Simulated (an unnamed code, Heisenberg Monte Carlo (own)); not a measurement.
# CrO2: the spin model worked by hand

The couplings of CrO2 come from one DFT run. What ordering temperature do they give in mean field, and can the program's values be reproduced by hand?

Program: the unnamed code. Level of theory: PBEsol with U = 3.5 eV on Cr d; plane-wave spin-polarised DFT, collinear, default PAW files, exchange couplings from one run's states. Results are calculated unless marked as measured.

Experimental background.

For CrO2, rutile (literature value), “Atomic multiplet and charge-transfer screening effects in 1s and 2p core-level X-ray photoelectron spectra of early 3d transition-metal oxides” (2024, arxiv:2401.13951) quotes earlier work: ordering temperature (Curie temperature (approximate)) about 390 K [Literature value cited in passing in the methods part].

In doubt: couplings from runs with rigid moments are approximate, which bears on exchange couplings and what follows from them.

## Step 1: Set-up

The structure is tetragonal, space group P4_2/mnm (No. 136). The conventional cell has a = 4.421 Å, b = 4.421 Å, c = 2.917 Å, α = 90.00°, β = 90.00°, γ = 90.00°. Cr has 6 O at 1.88 to 1.92 Å nearest. Nearest to O lie 3 Cr at 1.88 to 1.92 Å. Farther neighbours and most contacts between anions are not listed.

Structure file:

```cif
data_structure
_symmetry_space_group_name_H-M 'P4_2/mnm'
_symmetry_Int_Tables_number 136
_cell_length_a 4.4210
_cell_length_b 4.4210
_cell_length_c 2.9170
_cell_angle_alpha 90.000
_cell_angle_beta 90.000
_cell_angle_gamma 90.000
_cell_volume 57.01
loop_
_atom_site_label
_atom_site_type_symbol
_atom_site_symmetry_multiplicity
_atom_site_Wyckoff_symbol
_atom_site_fract_x
_atom_site_fract_y
_atom_site_fract_z
_atom_site_occupancy
Cr1 Cr 2 a 0.00000 0.00000 0.00000 1
O1 O 4 f 0.30100 0.30100 0.00000 1
```

## Step 2: Given

Contents of input.yaml:

```yaml
crystal:
  lattice:
    - [4.421, 0.0, 0.0]
    - [0.0, 4.421, 0.0]
    - [0.0, 0.0, 2.917]
  atoms:
    - { symbol: Cr, position: [0.0, 0.0, 0.0], spin: 2.0 }
    - { symbol: Cr, position: [0.5, 0.5, 0.5], spin: 2.0 }
    - { symbol: O, position: [0.301, 0.301, 0.0] }
    - { symbol: O, position: [0.199, 0.801, 0.5] }
    - { symbol: O, position: [0.699, 0.699, 0.0] }
    - { symbol: O, position: [0.801, 0.199, 0.5] }
magnetization:
  spin_polarized: true
kpoints:
  mp_grid: { grid: [8, 8, 10] }
  band_path:
    path:
      - [0.0, 0.0, 0.0]
      - [0.0, 0.5, 0.0]
      - [0.5, 0.5, 0.0]
      - [0.0, 0.0, 0.0]
      - [0.0, 0.0, 0.5]
      - [0.0, 0.5, 0.5]
      - [0.5, 0.5, 0.5]
    npoints: 11
hamiltonian:
  xc: pbesol
  hubbard:
    sites: [{ species: Cr, l: d, u_eff: 3.5, starting_ns: occupation_matrices }]
scf:
  occupations: { method: fermi_dirac, width: 0.1 }
  lower_state_search: "off"
output:
  write_bands: true
  eigenstates:
    nscf_kmesh: { grid: [10, 10, 14] }
    top_band: c52
    exchange_couplings: { magnetic: [{ species: Cr }] }
checkpoint:
  read: ground.run
```

Run with:

```bash
$ dft run input.yaml --threads 4 --pin off --max-ram 15360MiB --backend cpu --events-out ev --progress --plain --runs-dir out
```

Numbers of over 12 decimals in the logs are rounded to 6 here.

What it wrote:

```text
[...]
k-point 0 ↑: bands = [... 22 lower, 8.2511, 8.2728, 8.5630, 9.1878, 9.6651, 9.6651, 10.2801, 11.4983, ... 5 higher]
  k-point 1 ↑: bands = [... 22 lower, 8.0112, 8.4744, 8.5650, 9.1664, 9.8842, 9.8842, 10.1575, 11.4411, ... 5 higher]
  k-point 2 ↑: bands = [... 22 lower, 7.5909, 8.4843, 8.6189, 9.1198, 9.8997, 10.2783, 10.2783, 11.2729, ... 5 higher]
  k-point 89 ↓: bands = [... 22 lower, 8.9779, 8.9779, 13.2129, 13.2129, 13.7727, 13.7727, 14.2627, 14.2627, ... 5 higher]
Occupation matrices written to <dir>
[key lines of the parts left out:]
SCF converged after 14 iterations
Magnetization: 4.0000 μB (28.0000 up, 24.0000 down)
Free energy (F): -8937.518858 eV
Fermi energy:    10.263714 eV
```

Elapsed: 23 min, on 4 threads of Arm Neoverse V2, shared host; peak memory 2.3 GiB.

This run about the ferromagnetic state, at constrained moments, gave the couplings below. The convention is E = −Σ J_ij e_i·e_j over ordered pairs of unit vectors, so every pair counts twice and J > 0 favours parallel moments. The Cr atoms that carry the moments see the same couplings, so one of them stands for all; s is +1 for neighbours whose moment is parallel in this state and −1 for opposed ones.

```csv
distance (Å),neighbours z,s,J (meV)
2.92,2,+1,18
3.45,8,+1,14.7
4.42,4,+1,1.44
5.30,8,+1,0.863
5.38,8,+1,-0.155
```

Shells beyond 5.38 Å are left out: from this cut on the running sum stays, over the next shells, within 2.5 % of the sum out to 10.7 Å, so closeness to the program's value is partly built in; the exercise shows the formula.

## Step 3: The molecular field

In mean field each spin sees h = 2 J₀ m along its own direction, with J₀ = Σ z s J (the 2 comes from counting each pair twice). For classical unit spins m = coth x − 1/x with x = h/k_BT, which is x/3 for small x, so order sets in at k_BT = 2 J₀/3.

| distance (Å) | z × s × J | term (meV) | running J₀ (meV) | 2 J₀/3k_B (K) |
| --- | --- | --- | --- | --- |
| 2.92 | 2 × (+1) × (18) | 36 | 36 | 279 |
| 3.45 | 8 × (+1) × (14.7) | 118 | 154 | 1188 |
| 4.42 | 4 × (+1) × (1.44) | 5.76 | 159 | 1233 |
| 5.30 | 8 × (+1) × (0.863) | 6.90 | 166 | 1286 |
| 5.38 | 8 × (+1) × (-0.155) | -1.24 | 165 | 1277 |

With k_B = 0.08617 meV/K: T = 2 × 165.0 / (3 × 0.08617) = 1277 K. The program, summing all shells, gives 1247 K.

## Step 4: A check against total energies

The energy of a collinear order is −Σ z s J a spin, with the signs s of that order. Summed by program over every pair out to 10.7 Å, against the free energies of self-consistent runs at a smearing of 0.1 eV (meV a magnetic atom, above «ferro ++»; q in fractions of the reciprocal vectors of the smallest cell):

| typed order | from the couplings | self-consistent | largest moment (μB) |
| --- | --- | --- | --- |
| antiferro q=(0,1/2,0) +−+− | 124 | 135 | 1.89 |
| antiferro q=(1/2,1/2,1/2) +−+− | 200 | 208 | 1.81 |
| antiferro q=(0,1/2,1/2) +−+− | 196 | 212 | 1.81 |
| antiferro q=(0,0,1/2) +−+− | 202 | 216 | 1.82 |
| antiferro +− | 233 | 280 | 1.75 |

## Step 5: Results

```yaml
j0_from_the_table: 165 meV
mean_field_temperature_by_hand: 1277 K
mean_field_temperature_of_the_program: 1247 K
```

**Reading.** The table gives J₀ = 165 meV and a mean-field temperature of 1277 K, 2.4 % from the program's value. Summed by distance, the neighbours at 3.45 Å support the order most, with 118 meV. The couplings miss the energies of the other orders by up to 17 %; leaving out the last 1 Å of pairs moves the sums by up to 0.290 meV. Fluctuations lower the estimate: 911 K by Tyablikov, 935 K by Monte Carlo (own code), smoothed heat-capacity peak and 1026 K by its susceptibility peak, against 1247 K in mean field. Possible causes of the miss against experiment: the U used is a customary value (see the range over U).

What this leaves open: The temperatures are classical; quantum spins would order higher and widen every miss. On simple test lattices, Monte Carlo cells of this size put the heat-capacity peak about 5 % under the transition. Couplings at another state differ pair by pair by 16 % of their summed size (both at rigid moments); this tests the other formula, not the couplings tabled. In sibling runs with other settings (the Hubbard U, the kind of rotation and the functional; 1 of 4 at rigid moments) the mean-field temperature, where this order stays the lowest by its couplings, runs from 798 to 1206 K. This exercise is set only for crystals whose listed pairs give the program's mean-field value within 4 %, so that agreement is no test of the method. Temperatures are for classical spins of fixed length. The cell is a database entry; whether it is the phase that this substance takes at low temperature was not checked, so the results belong to this structure alone. The program's own search for lower states was off in the run that this rests on. This state has no gap, for one spin at least. Whether the real crystal is a metal was not checked: correlation or a distortion that this level or cell lacks can open a gap in such compounds, and a U can create order in a metal.

Calculation against experiment:

| quantity | measured | mean field, by hand | Tyablikov | Monte Carlo (own code), smoothed heat-capacity peak | its susceptibility peak |
| --- | --- | --- | --- | --- | --- |
| ordering temperature (K) | 390 | 1277 (+227.4 %) | 911 (+133.6 %) | 935 (+139.7 %) | 1026 (+163.0 %) |

Measured values from arxiv:2401.13951 (2024).

**Verdict.** For the ordering temperature, of the levels listed nearest comes Tyablikov (+133.6 %) and farthest mean field, by hand (+227.4 %). No cell relaxation is part of this session.

[Logs and program files are shortened in this print: banners, set-up blocks, solver, clock and traceback lines can be left out without a mark of their own.]

[Logs are printed without paths, hosts, clocks, repeated set-up lines and the standing remarks that a program may print on its own settings, such as how far it seeks lower states.]

[Hosts, paths, dates, database ids (printed as entryN), source tags and the programs' standing remarks are cut or masked in the printed files.]

[Where a cell is said to come from a database of computed structures, the database is the Materials Project.]
